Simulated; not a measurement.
Computed results, one entry a study.

Sr (Fm-3m): electron–phonon coupling and resistivity. It takes space group Fm-3m (No. 225, cubic). Conventional cell: a = 6.021 Å, b = 6.021 Å, c = 6.021 Å, α = 90.00°, β = 90.00°, γ = 90.00°. Sr has 12 Sr at 4.26 Å nearest. The calculation used DFT PBE, scalar-relativistic, plane waves, PAW, with cutoff 420 eV, 12×12×12 k-mesh, Methfessel-Paxton occupations, smearing width 0.2 eV, 16×16×16 scattering mesh, 4×4×4 q-mesh in one of its runs. The run is PBE, q 4×4×4, k 12×12×12, scattering 16×16×16 and the coupling constant λ is 0.149. The log mean phonon energy ħω_log is 6.58 meV and the states at the Fermi level are 1.19 states/eV/spin/cell. The resistivity at 300 K is 21.5 μΩ cm, the Drude plasma energy is 2.44 eV and the resistivity times mean free path is 27.4 × 10⁻¹⁶ Ω m². The change between its two finest scattering meshes is λ 28 %, resistivity at 300 K 27 %. The time of that run is 2.7 min. It took 7 runs, 3.4 min in all on 4 threads of Intel Xeon Platinum 8559C (Emerald Rapids), shared host (the runs of this entry). On the last rung that gave a resistivity at the base settings (q 4×4×4, k 12×12×12, scattering 16×16×16), Sr (Fm-3m) has λ = 0.15 and a phonon-limited resistivity of 21.5 μΩ cm at 300 K. The Sommerfeld coefficient follows from γ = (π²/3) k_B² N(E_F)(1 + λ) with both spins counted, 6.43 with the factor and 5.60 without (mJ/(mol K²), run with q 4×4×4, k 12×12×12, scattering 16×16×16). The program's warnings: eigensolver not converged. The resistivity is not converged: the component that moves most changes by 27 % between the two finest meshes at 300 K. In the run quoted no mode is imaginary at the wavevectors of the 4×4×4 mesh; wavevectors off that mesh are interpolated. Only scattering by harmonic phonons counts; impurities, grain boundaries and thermal expansion are left out.

```xyz
1
Lattice="0.0000 3.0105 3.0105 3.0105 0.0000 3.0105 3.0105 3.0105 0.0000" Properties=species:S:1:pos:R:3 pbc="T T T"
Sr    0.0000    0.0000    0.0000
```

[Logs are printed without paths, hosts, clocks, repeated set-up lines and the standing remarks that a program may print on its own settings, such as how far it seeks lower states.]

[Hosts, paths, dates, database ids (printed as entryN), source tags and the programs' standing remarks are cut or masked in the printed files.]
